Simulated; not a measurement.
# GdAl: parallel and opposed starts

Aim: find out whether GdAl carries moments, and which collinear order costs least.

Calculated with an electronic-structure code; LDA with U = 4.8 eV on Gd f; plane-wave spin-polarised DFT, collinear, default PAW files, self-consistent single point.

This is a report of a sequence of runs, with most program output left out.

In doubt: couplings from runs with rigid moments are approximate, which bears on exchange couplings and what follows from them.

### Step 1. Set-up

Symmetry: Cmcm, No. 63, orthorhombic system. The conventional cell has a = 9.170 Å, b = 7.479 Å, c = 5.590 Å, α = 90.00°, β = 90.00°, γ = 90.00°. Nearest to Gd lie 8 Al at 3.08 to 3.41 Å and 3 Gd at 3.37 to 3.39 Å. Nearest to Al lie 4 Al at 2.70 to 2.80 Å and 8 Gd at 3.40 to 3.41 Å. Nearest to Al lie 2 Al at 2.70 Å and 8 Gd at 3.08 to 3.28 Å. Farther neighbours are not listed.

### Step 2. Run 1 (ferro ++++)

A self-consistent run from these starting moments shows which magnetic state they lead to.

All moments start parallel, the simplest order.

File input.yaml:

```yaml
crystal:
  lattice:
    - [4.584764135, -3.73941371, 0.0]
    - [4.584764135, 3.73941371, 0.0]
    - [0.0, 0.0, 5.59013318]
  atoms:
    - { symbol: Gd, position: [0.66209236, 0.96776268, 0.75], spin: 7.0 }
    - { symbol: Gd, position: [0.96776268, 0.66209236, 0.25], spin: 7.0 }
    - { symbol: Gd, position: [0.33790764, 0.03223732, 0.25], spin: 7.0 }
    - { symbol: Gd, position: [0.03223732, 0.33790764, 0.75], spin: 7.0 }
    - { symbol: Al, position: [0.5, 0.5, 0.0] }
    - { symbol: Al, position: [0.5, 0.5, 0.5] }
    - { symbol: Al, position: [0.19089089, 0.80910911, 0.75] }
    - { symbol: Al, position: [0.80910911, 0.19089089, 0.25] }
magnetization:
  spin_polarized: true
kpoints:
  mp_grid: { grid: [6, 6, 6] }
hamiltonian:
  xc: lda
  hubbard:
    sites: [{ species: Gd, l: f, u_eff: 4.8 }]
    projectors: ortho-atomic
scf:
  occupations: { method: fermi_dirac, width: 0.1 }
  lower_state_search: "off"
checkpoint:
  write: ground.run
  compress: false
  write_wavefunctions: false
  write_every: 100000
output:
  write_density: true
  write_potential: true
  elf: true
  volumetric_format: npy
```

Command:

```console
dft run input.yaml --threads 4 --pin off --max-ram 8192MiB --backend cpu --events-out ev --progress --plain --runs-dir out
```

It took 43 s on 4 threads of Arm Neoverse V1, shared host; peak memory 1.4 GiB.

Site moment by atom:

```csv
atom,site moment (μB)
Gd1,7.20
Gd2,7.20
Gd3,7.20
Gd4,7.20
Al5,-0.01
Al6,-0.01
Al7,-0.02
Al8,-0.02
```

The run ends ferromagnetic, with moments up to 7.20 μB.

Spin density in the ab plane of the conventional cell at fractional z = 0.250, with atoms of Gd and Al within 0.2 Å of it.

Values in units of 1e0 e/Å³, 11 rows by 16 columns, each cell a mean:
```
0.0 0.1 0.9 1.2 0.1 0.0 0.0 0.0 0.0 0.0 0.0 0.1 0.8 1.3 0.2 0.0
0.0 0.3 6.8 9.0 0.9 0.0 0.0 0.0 0.0 0.0 0.0 0.3 5.9 9.7 1.1 0.1
0.0 0.1 1.4 1.9 0.2 0.0 0.0 0.0 0.0 0.0 0.0 0.1 1.2 2.0 0.2 0.0
0.0 0.0 0.0 0.0 0.0 0.0 0.0 0.0 0.0 0.0 0.0 0.0 0.0 0.0 0.0 0.0
0.0 0.0 0.0 0.0 0.0 0.0 0.0 0.0 0.0 0.0 0.0 0.0 0.0 0.0 0.0 0.0
0.0 0.0 0.0 0.0 0.1 0.1 0.0 0.0 0.0 0.0 0.1 0.1 0.0 0.0 0.0 0.0
0.0 0.0 0.0 0.2 3.5 5.8 0.6 0.0 0.0 0.2 4.0 5.4 0.5 0.0 0.0 0.0
0.0 0.0 0.0 0.2 4.3 7.0 0.8 0.0 0.0 0.2 4.9 6.5 0.6 0.0 0.0 0.0
0.0 0.0 0.0 0.0 0.1 0.2 0.0 0.0 0.0 0.0 0.2 0.2 0.0 0.0 0.0 0.0
0.0 0.0 0.0 0.0 0.0 0.0 0.0 0.0 0.0 0.0 0.0 0.0 0.0 0.0 0.0 0.0
0.0 0.0 0.0 0.0 0.0 0.0 0.0 0.0 0.0 0.0 0.0 0.0 0.0 0.0 0.0 0.0
```
Columns run along a (9.2 Å), rows up along b (7.5 Å), edges of the conventional cell, whose origin can differ from the input's. Atoms in or near the plane, at fractional coordinates: Gd at (0.31, 0.35), Gd at (0.81, 0.85), Gd at (0.19, 0.85), Gd at (0.69, 0.35), Al at (0.00, 0.19), Al at (0.50, 0.69).

Valence density in the ab plane of the conventional cell at fractional z = 0.250, with atoms of Gd and Al within 0.2 Å of it. It is the smooth field of the valence electrons, not physical close to the nuclei.

Ten steps, logarithmic in the rise over the least value, from '0' (0 e/Å³) to '9' (13 e/Å³), each cell a mean:
```
01235532000111110013454210
01368864100111110025787520
02589985201111110137999631
01589985211111111137999630
01368864111111111125787520
00135532111100011113454210
00011111111100011111111100
00000000011100111100000000
11000000011111111000000001
11100000111111111110000011
11100013332110112332100011
11100246764100135665310011
11101368986300147997410011
11111379996310258998521111
11111368986200147997421111
01111246663100025665311110
00111123321000012332111110
00111000000000000000001110
11111000000011000000001111
11111000000111100000001111
11112110000111110000121111
```
Columns run along a (9.2 Å), rows up along b (7.5 Å), edges of the conventional cell, whose origin can differ from the input's. Atoms in or near the plane, at fractional coordinates: Gd at (0.31, 0.35), Gd at (0.81, 0.85), Gd at (0.19, 0.85), Gd at (0.69, 0.35), Al at (0.00, 0.19), Al at (0.50, 0.69).

ELF in the ab plane of the conventional cell at fractional z = 0.250, with atoms of Gd and Al within 0.2 Å of it. It is the smooth field of the valence electrons, not physical close to the nuclei.

Ten even steps from '0' (0.09) to '9' (0.81), each cell a mean:
```
31147751025677763103676212
11499995014667652027999720
01797697114666652049859940
01797697125666663149869940
00489994146521365227999720
10146742267300067413675201
42001111589301069731110013
65310013799610389852001246
77642112468865787532123567
87653100113577642100024678
87641013431144212342003577
76530159985111137997301467
66520399898300169889611466
66531497489400179659721466
45641389898300169989612564
01663258984101027997315740
10686213421022101332147820
01798410001345410000269940
25897521124577643112368973
77643111245788764311123677
64211100135788764200111136
```
Columns run along a (9.2 Å), rows up along b (7.5 Å), edges of the conventional cell, whose origin can differ from the input's. Atoms in or near the plane, at fractional coordinates: Gd at (0.31, 0.35), Gd at (0.81, 0.85), Gd at (0.19, 0.85), Gd at (0.69, 0.35), Al at (0.00, 0.19), Al at (0.50, 0.69).

### Step 3. Start 2: antiferro ++−−

Opposed moments come next; the k mesh has the same density, so that energies compare.

input.yaml, the sections that differ from step 2:

```yaml
crystal:
  lattice:
    - [4.584764135, -3.73941371, 0.0]
    - [4.584764135, 3.73941371, 0.0]
    - [0.0, 0.0, 5.59013318]
  atoms:
    - { symbol: Gd, position: [0.66209236, 0.96776268, 0.75], spin: 7.0 }
    - { symbol: Gd, position: [0.96776268, 0.66209236, 0.25], spin: 7.0 }
    - { symbol: Gd, position: [0.33790764, 0.03223732, 0.25], spin: -7.0 }
    - { symbol: Gd, position: [0.03223732, 0.33790764, 0.75], spin: -7.0 }
    - { symbol: Al, position: [0.5, 0.5, 0.0] }
    - { symbol: Al, position: [0.5, 0.5, 0.5] }
    - { symbol: Al, position: [0.19089089, 0.80910911, 0.75] }
    - { symbol: Al, position: [0.80910911, 0.19089089, 0.25] }
# magnetization, kpoints, hamiltonian, scf, checkpoint: as in step 2
# output: removed
```

Wall time 60 s (4 threads); peak memory 1.5 GiB; 4 min of CPU time.

Site moment by atom:

```csv
atom,site moment (μB)
Gd1,7.17
Gd2,7.17
Gd3,-7.17
Gd4,-7.17
Al5,0.00
Al6,0.00
Al7,0.00
Al8,0.00
```

The run ends antiferromagnetic, with moments up to 7.17 μB, 3.68 meV an atom above the first run in free energy.

### Step 4. Start 3: antiferro +−−+

input.yaml, the sections that differ from step 3:

```yaml
crystal:
  lattice:
    - [4.584764135, -3.73941371, 0.0]
    - [4.584764135, 3.73941371, 0.0]
    - [0.0, 0.0, 5.59013318]
  atoms:
    - { symbol: Gd, position: [0.66209236, 0.96776268, 0.75], spin: 7.0 }
    - { symbol: Gd, position: [0.96776268, 0.66209236, 0.25], spin: -7.0 }
    - { symbol: Gd, position: [0.33790764, 0.03223732, 0.25], spin: -7.0 }
    - { symbol: Gd, position: [0.03223732, 0.33790764, 0.75], spin: 7.0 }
    - { symbol: Al, position: [0.5, 0.5, 0.0] }
    - { symbol: Al, position: [0.5, 0.5, 0.5] }
    - { symbol: Al, position: [0.19089089, 0.80910911, 0.75] }
    - { symbol: Al, position: [0.80910911, 0.19089089, 0.25] }
# magnetization, kpoints, hamiltonian, scf, checkpoint: as in step 3
```

Elapsed: 76 s, on 4 threads; peak memory 1.5 GiB; 5 min of CPU time.

Site moment by atom:

```csv
atom,site moment (μB)
Gd1,7.18
Gd2,-7.18
Gd3,-7.18
Gd4,7.18
Al5,0.00
Al6,0.00
Al7,0.01
Al8,-0.01
```

The run ends antiferromagnetic, with moments up to 7.18 μB, 3.79 meV an atom above the first run in free energy.

### Step 5. Order 4, typed as antiferro q=(1/2,1/2,0) +−−+−++−

Wavevectors q are in fractions of the reciprocal vectors of the first cell as typed.

This order needs a doubled cell of 16 atoms.

input.yaml, the sections that differ from step 4:

```yaml
crystal:
  lattice:
    - [9.16952827, -7.47882742, 0.0]
    - [9.16952827, 0.0, 0.0]
    - [0.0, 0.0, 5.59013318]
  atoms:
    - { symbol: Gd, position: [0.84716484, 0.96776268, 0.75], spin: 7.0 }
    - { symbol: Gd, position: [0.34716484, 0.96776268, 0.75], spin: -7.0 }
    - { symbol: Gd, position: [0.15283516, 0.66209236, 0.25], spin: -7.0 }
    - { symbol: Gd, position: [0.65283516, 0.66209236, 0.25], spin: 7.0 }
    - { symbol: Gd, position: [0.15283516, 0.03223732, 0.25], spin: -7.0 }
    - { symbol: Gd, position: [0.65283516, 0.03223732, 0.25], spin: 7.0 }
    - { symbol: Gd, position: [0.84716484, 0.33790764, 0.75], spin: 7.0 }
    - { symbol: Gd, position: [0.34716484, 0.33790764, 0.75], spin: -7.0 }
    - { symbol: Al, position: [0.0, 0.5, 0.0] }
    - { symbol: Al, position: [0.5, 0.5, 0.0] }
    - { symbol: Al, position: [0.0, 0.5, 0.5] }
    - { symbol: Al, position: [0.5, 0.5, 0.5] }
    - { symbol: Al, position: [0.69089089, 0.80910911, 0.75] }
    - { symbol: Al, position: [0.19089089, 0.80910911, 0.75] }
    - { symbol: Al, position: [0.30910911, 0.19089089, 0.25] }
    - { symbol: Al, position: [0.80910911, 0.19089089, 0.25] }
kpoints:
  mp_grid: { grid: [3, 6, 6] }
# magnetization, hamiltonian, scf, checkpoint: as in step 4
```

Run time: 82 s. Hardware: 4 threads; peak memory 3.3 GiB; 5.3 min of CPU time.

The run ends antiferromagnetic, with moments up to 7.21 μB, 1.13 meV an atom below the first run in free energy.

### Step 6. The states side by side

Lowest of the starts tried; no proof of the ground state. Ranking, by row:

```csv
typed order,final state,order kept,energy over the lowest (meV an atom),energy (meV a magnetic atom),largest moment (μB),net moment (μB a cell),atoms
"antiferro q=(1/2,1/2,0) +--+-++-",antiferromagnetic,yes,0,0,7.209,0,16
ferro ++++,ferromagnetic,yes,1.13,2.259,7.2,29.81,8
antiferro ++--,antiferromagnetic,yes,4.806,9.612,7.172,0,8
antiferro +--+,antiferromagnetic,yes,4.923,9.846,7.178,0,8
```

### Step 7. Check by the couplings

Couplings from a run on the lowest state (rigid moments), the nearest shells, then any above a tenth of the largest J:

```csv
pair,distance (Å),mean J (meV),range within the shell (meV)
Gd–Gd,3.37,3.85,0
Gd–Gd,3.39,7.24,0
Gd–Gd,3.61,1.03,0
Gd–Gd,3.92,0.132,0
Gd–Gd,4.96,-0.377,0
Gd–Gd,5.56,0.149,0
Gd–Gd,5.59,0.291,0
Gd–Gd,5.78,-0.417,0
Gd–Gd,6.54,-0.758,0
Gd–Gd,6.80,-0.703,0.11
```

With E = −Σ J e·e over ordered pairs, summed pair by pair out to 8.07 Å, the orders cost (meV a magnetic atom):

```csv
typed order,self-consistent,from the couplings
"antiferro q=(1/2,1/2,0) +--+-++-",0.0,0.0
ferro ++++,2.3,2.6
antiferro ++--,9.6,21.0
antiferro +--+,9.8,16.4
```

### Step 8. What came out

| Item | Value |
| --- | --- |
| lowest state found | antiferromagnetic (typed antiferro q=(1/2,1/2,0) +−−+−++−) |
| largest site moment in that state | 7.21 μB |
| net moment a cell in that state | 0 μB |
| next state | ferromagnetic, 2.26 meV a magnetic atom higher |

In words: Of the runs that finished, the antiferromagnetic state from the start «antiferro q=(1/2,1/2,0) +−−+−++−» lies lowest, with moments up to 7.21 μB, 2.3 meV a magnetic atom below the next, a ferromagnetic state. The moments on Gd change by no more than 1 % between the orders, so they keep their size. The couplings rank the orders otherwise than the self-consistent runs; why was not tested. These are free energies at a smearing of 0.1 eV; extrapolated to zero width the step to the next state is 1.31 meV a magnetic atom.

To bear in mind: Only free energies at a smearing of 0.1 eV are compared; with states at the Fermi level the differences shift at zero width. Only 4 distinct end states were reached, which is no proof of the ground state: further patterns and wavevectors are not in the ranking. The cell is a computed entry of a database, at its computed volume; whether it is the phase that this substance takes at low temperature was not checked, so the results belong to this structure alone. The program's own search for lower states was off in the run that this rests on. The 4f shell is half filled, so it carries no orbital moment to first order.

[Logs and program files are shortened in this print: banners, set-up blocks, solver, clock and traceback lines can be left out without a mark of their own.]

[Logs are printed without paths, hosts, clocks, repeated set-up lines and the standing remarks that a program may print on its own settings, such as how far it seeks lower states.]

[Hosts, paths, dates, database ids (printed as entryN), source tags and the programs' standing remarks are cut or masked in the printed files.]

[Where a cell is said to come from a database of computed structures, the database is the Materials Project.]
